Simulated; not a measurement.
# Sc t₂g levels, bandwidth and U/W in cubic ScF₃ with the cell volume expanded by 6%

## What is wanted

ScF₃ is a wide-gap insulator whose Sc 3d shell is nominally empty. An electron added by doping or excitation enters the Sc t₂g bands. A lattice model for it needs the width $W$ of these bands and the cost $U$ of putting two electrons into the same t₂g orbital of one Sc site. This memo obtains the levels at Γ, X, M and R from three hopping integrals, and from them $W$ and $U/W$.

The cell is cubic (Pm-3m), with the measured cell scaled to 6% more volume and straight Sc–F–Sc bonds. It is a stretched model state, not the crystal at rest. Starting structures of one or more of the runs came from the Crystallography Open Database.

## From hopping integrals to bands

Take one orthonormal Wannier-type orbital $|\mathbf R\rangle$ of a given kind on each of $N$ Sc sites. Its Bloch sum is

$$|\mathbf k\rangle=\frac{1}{\sqrt N}\sum_{\mathbf R}e^{i\mathbf k\cdot\mathbf R}|\mathbf R\rangle .$$

With $t(\mathbf R)=\langle \mathbf 0|H|\mathbf R\rangle$, translational symmetry gives

$$\varepsilon(\mathbf k)=\langle\mathbf k|H|\mathbf k\rangle=\varepsilon_0+\sum_{\mathbf R\neq 0}t(\mathbf R)\,e^{i\mathbf k\cdot\mathbf R}.$$

The approximation is to keep only three classes of step for the xy orbital:

- The four neighbours along $\pm x$ and $\pm y$ give $2t_1(\cos k_xa+\cos k_ya)$.
- The two along $\pm z$ give $2t_z\cos k_za$.
- The four in-plane diagonals give $2t_2[\cos(k_x+k_y)a+\cos(k_x-k_y)a]=4t_2\cos k_xa\cos k_ya$.

Hence

$$\varepsilon_{xy}=\varepsilon_0+2t_1(\cos k_xa+\cos k_ya)+2t_z\cos k_za+4t_2\cos k_xa\cos k_ya ,$$

and yz and zx follow by permutation.

Different t₂g orbitals also mix. Between yz and zx, the mirrors $x\to-x$ and $y\to-y$ each reverse the sign of the matrix element. The four diagonal steps, with hopping $t'$, therefore sum to $-4t'\sin k_xa\sin k_ya$. This mixing vanishes at Γ, X, M and R, where every $k_ia$ is 0 or π. Each orbital then gives a level directly, with every cosine equal to $\pm1$.

| quantity | symbol | value | unit | origin |
| --- | --- | --- | --- | --- |
| on-site level, from the Fermi level | $\varepsilon_0$ | 3.732 | eV | computed [1] |
| hopping of an xy orbital to the next site along x or y (ddπ) | $t_1$ | −0.1773 | eV | computed [1] |
| hopping of an xy orbital to the next site along z (ddδ) | $t_z$ | −0.00800 | eV | computed [1] |
| hopping of an xy orbital along the diagonal of its own plane | $t_2$ | −0.01220 | eV | computed [1] |
| constrained-RPA U of the t₂g shell | $U$ | 7.06 | eV | computed [1] |

[1] Computed: unnamed code, constrained RPA on LDA, plane waves, PAW.

Energies are counted from the Fermi level of the run. In an insulator its place within the gap has no direct physical meaning, so only differences between levels matter below.

## Working

At Γ all cosines are $+1$, and the three orbitals are degenerate:

$$E_\Gamma=\varepsilon_0+4t_1+2t_z+4t_2$$
$$=3.732+4(-0.1773)+2(-0.00800)+4(-0.01220)=2.958\ \text{eV}.$$

At X $=(\pi,0,0)/a$ only $\cos k_xa$ changes sign. For yz this is the weak direction:

$$E_X^{yz}=\varepsilon_0+4t_1-2t_z+4t_2$$
$$=3.732+4(-0.1773)-2(-0.00800)+4(-0.01220)=2.990\ \text{eV}.$$

The yz band rises by only 0.032 eV from Γ to X, which shows how nearly two-dimensional each band is. For xy and zx the two $t_1$ terms cancel:

$$E_X^{xy}=\varepsilon_0+2t_z-4t_2$$
$$=3.732+2(-0.00800)-4(-0.01220)=3.765\ \text{eV}.$$

At M $=(\pi,\pi,0)/a$ the xy orbital has both strong directions reversed:

$$E_M^{xy}=\varepsilon_0-4t_1+2t_z+4t_2$$
$$=3.732-4(-0.1773)+2(-0.00800)+4(-0.01220)=4.376\ \text{eV}.$$

The yz and zx orbitals at M form a twofold level at $\varepsilon_0-2t_z-4t_2$, about 0.03 eV above the twofold level at X.

At R all cosines are $-1$:

$$E_R=\varepsilon_0-4t_1-2t_z+4t_2$$
$$=3.732-4(-0.1773)-2(-0.00800)+4(-0.01220)=4.408\ \text{eV}.$$

With all three hoppings negative and $t_1$ dominant, Γ is the bottom and R the top of the bands. The mixing $t'$, about 0.003 eV in size in the full calculation, is too small to change this. The diagonal hopping $t_2$ enters both levels alike and drops out:

$$W=E_R-E_\Gamma=-8t_1-4t_z=4.408-2.958=1.450\ \text{eV},$$

$$\frac{U}{W}=\frac{7.06}{1.450}=4.87 .$$

## What the three hoppings leave out

hoppings of an xy orbital to its own kind that the model leaves out, as far as the run's list of twelve distinct elements holds them (steps in lattice constants: two in the plane, one along z) (computed: unnamed code, constrained RPA on LDA, plane waves, PAW):

| step | t (eV) |
| --- | --- |
| (2, 0, 0) | 0.00170 |
| (2, 1, 0) | −6.00×10⁻⁴ |
| (2, 2, 0) | −3.00×10⁻⁴ |
| (2, 0, 1) | −1.00×10⁻⁴ |

The same phase sums show where these terms act. Steps (2,0,0) and (2,2,0) each contribute $4t$ at all four points, so they shift every level equally. Steps (2,1,0) and (2,0,1) each contribute $8t$ at Γ and $-8t$ at R, and so add $-16t$ to the width. Together the listed terms cancel at Γ, raise R by about 0.011 eV and widen the band by the same amount.

| quantity | this estimate | held against | unit | estimate less reference |
| --- | --- | --- | --- | --- |
| Γ, against the Kohn-Sham level solved directly | 2.958 | 2.957 (a) | eV | +0.0010 |
| X, single level | 2.990 | 2.992 (a) | eV | −0.0020 |
| X, twofold level | 3.765 | 3.771 (a) | eV | −0.0060 |
| M, single level | 4.376 | 4.385 (a) | eV | −0.0090 |
| R | 4.408 | 4.423 (a) | eV | −0.015 |
| width R − Γ | 1.450 | 1.466 (a) | eV | −0.016 (−1.1 %) |

(a) Full calculation, as in [1].

The reference levels are the Kohn–Sham levels of the same LDA calculation from which the hoppings were projected. The comparison therefore tests the truncation of the hopping sum and says nothing about the accuracy of LDA.

The width is 1.1% too small. The listed longer hoppings account for about 0.011 eV of the missing 0.016 eV, and their cancellation at Γ explains why the error appears at the top of the band. The remaining 0.005 eV lies in steps outside the table and partly in the rounding of the listed hoppings, since (2,1,0) and (2,0,1) enter the width sixteenfold. The step (1,1,1), whose value isn't in the list, also adds $-16t$ to the width, so even a very small hopping of this class would count. The step (1,0,1), also unlisted, contributes equally at Γ and R and cannot change the width.

## Answer and its doubt

The computed t₂g width is about 1.5 eV, and $U$ is nearly five times as large. Truncation is a minor source of doubt. The value of $U$ depends on the choice of orbitals and energy window, and for a given width $U/W$ changes in the same proportion. LDA makes the gap too small, which tends to overstate the screening and so to make $U$ too low.

The large ratio means that double occupation of a Sc site is costly for added electrons. It does not make ScF₃ a Mott insulator: the t₂g bands are empty, and the gap to the filled F 2p bands exists without $U$. In a doped crystal, filling, Hund coupling and orbital degeneracy would also matter.

The static cubic cell is a further limit. ScF₃ has soft rotations of its ScF₆ octahedra, which bend the Sc–F–Sc bonds. Since $t_1$ runs through the F p orbital between two Sc sites, such bending should reduce it and narrow the band.

## What would improve the number

The (1,1,1) hopping from the same run, and more digits for the listed ones, would show where the small remainder in the width comes from. More useful for $U/W$ would be a constrained-RPA calculation starting from bands with a corrected gap, at the unstretched volume as well. Averaging $t_1$ over cells with thermally displaced F atoms would show how far the soft rotations narrow the band. Inverse photoemission could test the width calculated for the unstretched crystal, if charging of the insulating sample can be controlled.

## Rule of thumb

For t₂g bands in a cubic perovskite-type crystal, $W\approx8|t_1|$. Here the rule gives about 1.4 eV, a few percent below the full calculation. It requires straight metal–anion–metal bonds, a weak $t_z$ and small longer hoppings, and it fails when tilts or distortions make the bonds unequal or mix the orbitals strongly.

The run (SCF and constrained RPA, LDA, ScF3, 4 atoms, k-mesh 6×6×6, cutoff 420 eV, screening k-mesh 4×4×4) took 18 s on 4 threads of Arm Neoverse V2, shared host.
